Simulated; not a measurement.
# Predicting a coupling of KMnF3 from a short series in isotropic strain

One exchange coupling of KMnF3 was computed for several values of isotropic strain. Fit a simple law to all rows but one, and predict the row left out.

Method: PBEsol with U = 4 eV on Mn d; plane-wave spin-polarised DFT, collinear, PAW, exchange couplings from one run's states; PAW set soft_1.

## 1. Set-up

It takes space group Pm-3m (No. 221, cubic). The conventional cell has a = 4.189 Å, b = 4.189 Å, c = 4.189 Å, α = 90.00°, β = 90.00°, γ = 90.00°. Nearest to K lie 12 F at 2.96 Å. Nearest to Mn lie 6 F at 2.09 Å. F has 2 Mn at 2.09 Å and 4 K at 2.96 Å nearest. Farther neighbours and most contacts between anions are not listed.

## 2. The reference run

Input file input.yaml:

```yaml
crystal:
  lattice:
    - [8.3786, 0.0, 0.0]
    - [4.1893, 4.1893, 0.0]
    - [4.1893, 0.0, 4.1893]
  atoms:
    - { symbol: K, position: [0.75, 0.5, 0.5] }
    - { symbol: K, position: [0.25, 0.5, 0.5] }
    - { symbol: Mn, position: [0.0, 0.0, 0.0], spin: 4.2 }
    - { symbol: Mn, position: [0.5, 0.0, 0.0], spin: -4.2 }
    - { symbol: F, position: [0.25, 0.0, 0.0] }
    - { symbol: F, position: [0.75, 0.0, 0.0] }
    - { symbol: F, position: [0.75, 0.5, 0.0] }
    - { symbol: F, position: [0.25, 0.5, 0.0] }
    - { symbol: F, position: [0.75, 0.0, 0.5] }
    - { symbol: F, position: [0.25, 0.0, 0.5] }
magnetization:
  spin_polarized: true
kpoints:
  mp_grid: { grid: [3, 6, 6] }
  band_path:
    path:
      - [0.0, 0.0, 0.0]
      - [0.0, 0.5, 0.0]
      - [0.25, 0.625, 0.25]
      - [0.75, 0.75, 0.375]
      - [0.0, 0.0, 0.0]
      - [0.5, 0.5, 0.5]
      - [0.5, 0.75, 0.25]
    npoints: 11
hamiltonian:
  xc: pbesol
  hubbard:
    sites: [{ species: Mn, l: d, u_eff: 4.0, starting_ns: occupation_matrices }]
  pseudopotentials: { kind: paw, paw: { folder: soft_1 }, xc_functional: pbe }
scf:
  occupations: { method: fermi_dirac, width: 0.05 }
  lower_state_search: "off"
output:
  write_bands: true
  eigenstates:
    nscf_kmesh: { grid: [3, 6, 6] }
    top_band: c90
    exchange_couplings: { magnetic: [{ species: Mn }] }
checkpoint:
  read: ground.run
```

The run is started by

```console
$ dft run input.yaml --threads 4 --pin off --max-ram 8192MiB --backend cpu --events-out ev --progress --plain --runs-dir out
```

Numbers of over 12 decimals in the logs are rounded to 6 here.

Output:

```text
[...]
k-point 1 ↑: bands = [... 41 lower, 3.3121, 3.3121, 4.7052, 4.7214, 9.1829, 10.9017, 10.9017, 10.9131, ... 11 higher]
  k-point 2 ↑: bands = [... 41 lower, 3.4739, 3.4739, 4.5466, 4.7068, 10.1818, 10.9307, 10.9363, 10.9363, ... 11 higher]
  k-point 9 ↓: bands = [... 41 lower, 3.4042, 3.4326, 4.6931, 4.7765, 10.7162, 10.9177, 10.9271, 10.9365, ... 11 higher]
Occupation matrices written to <dir>
[key lines of the parts left out:]
SCF converged after 13 iterations
Magnetization: 0.0000 μB (45.0000 up, 45.0000 down)
Free energy (F): -15579.470726 eV
Fermi energy:    6.873964 eV
```

The job ended after 84 s (4 threads of Arm Neoverse V1, shared host; peak memory 1.4 GiB).

The state is antiferromagnetic, the couplings are taken by the formula for constrained moments, and E = −Σ J_ij e_i·e_j over ordered pairs of unit vectors. The series follows the Mn–Mn pairs at 4.19 Å that are the strongest in this run. The other runs scale the cell and the atoms with it by 1 + ε, without relaxing, and converge the same order anew.

## 3. The series

| strain ε (%) | J (meV) | mean-field temperature (K) | largest moment (μB) | cheapest rotation on the mesh | gap |
| --- | --- | --- | --- | --- | --- |
| -4 | -4.768 | 219 | 4.07 | not negative | open |
| -2 | ? | ? | ? | ? | ? |
| -1 | -2.985 | 136 | 4.16 | not negative | open |
| 0 | -2.549 | 116 | 4.19 | not negative | open |
| +1 | -2.16 | 98.2 | 4.21 | not negative | open |
| +2 | -1.675 | 75.6 | 4.24 | not negative | open |
| +4 | -1.151 | 51.5 | 4.29 | not negative | open |

The cheapest rotation is the lowest energy of a small turn of the moments; a negative one marks a state that is not the lowest by its couplings. Wanted: J at strain ε = -2 %.

## 4. The fit

J is a net of several terms, and no law is assured; as a first guess try a power of the distance, |J| ∝ d^(−n), a straight line of ln|J| against ln(1 + ε): ln|J| = a + b ln(1 + ε), with n = −b.

| x = ln(1 + ε) | y = ln\|J\| | x − x̄ | y − ȳ | fit |
| --- | --- | --- | --- | --- |
| -0.04082 | 1.562 | -0.0438 | 0.726 | 1.615 |
| -0.01005 | 1.094 | -0.0131 | 0.257 | 1.068 |
| 0 | 0.9357 | -0.00302 | 0.0994 | 0.8899 |
| 0.009950 | 0.7701 | 0.00693 | -0.0662 | 0.7131 |
| 0.01980 | 0.5158 | 0.0168 | -0.320 | 0.5380 |
| 0.03922 | 0.1406 | 0.0362 | -0.696 | 0.1930 |

With x̄ = 0.003017 and ȳ = 0.8363, least squares gives b = Σ(x − x̄)(y − ȳ)/Σ(x − x̄)² = -17.77 and a = ȳ − b x̄ = 0.8899. At x = -0.02020 the line gives y = 1.249, so J = -3.49 meV.

## 5. Results

| Quantity | Value |
| --- | --- |
| J predicted by the fit | -3.49 meV |
| J of the withheld run | -3.46 meV |
| mean-field temperature of the withheld run | 158 K |
| largest moment of the withheld run | 4.13 μB |
| its cheapest rotation and gap | not negative, open |

**Reading.** The fit predicts -3.49 meV, and the withheld run gave -3.46 meV: a miss of under 1 %. The line holds the rows used within 6 % of J. No exponent is read from so poor a fit.

What this leaves open: Leaving out the upper third of the empty bands moves the rigid couplings by up to 6.0 % in these runs, a measure of how firm the rows are. Computed site moments are counted inside spheres whose size follows the cell. Atoms were strained with the cell and not relaxed. Temperatures are mean-field values for classical spins, which lie above the model's own transition. Against total energies, these couplings put the other orders at 9.8 meV («antiferro q=(0,1/2,1/2) +−», self-consistent 8.8), 20 meV («antiferro q=(0,0,1/2) +−», self-consistent 19) and 31 meV («ferro +», self-consistent 29) a magnetic atom above «antiferro q=(1/2,1/2,1/2) +−» (free energies at a smearing of 0.05 eV; pairs out to 10.3 Å, the last 1 Å of which moves the sums by up to 0.0054 meV; q in fractions of the reciprocal vectors of the smallest cell). The cell is a database entry; whether it is the phase that this substance takes at low temperature was not checked, so the results belong to this structure alone. The program's own search for lower states was off in the run that this rests on.

[Logs and program files are shortened in this print: banners, set-up blocks, solver, clock and traceback lines can be left out without a mark of their own.]

[Logs are printed without paths, hosts, clocks, repeated set-up lines and the standing remarks that a program may print on its own settings, such as how far it seeks lower states.]

[Hosts, paths, dates, database ids (printed as entryN), source tags and the programs' standing remarks are cut or masked in the printed files.]

[Where a cell is said to come from a database of computed structures, the database is the Materials Project.]
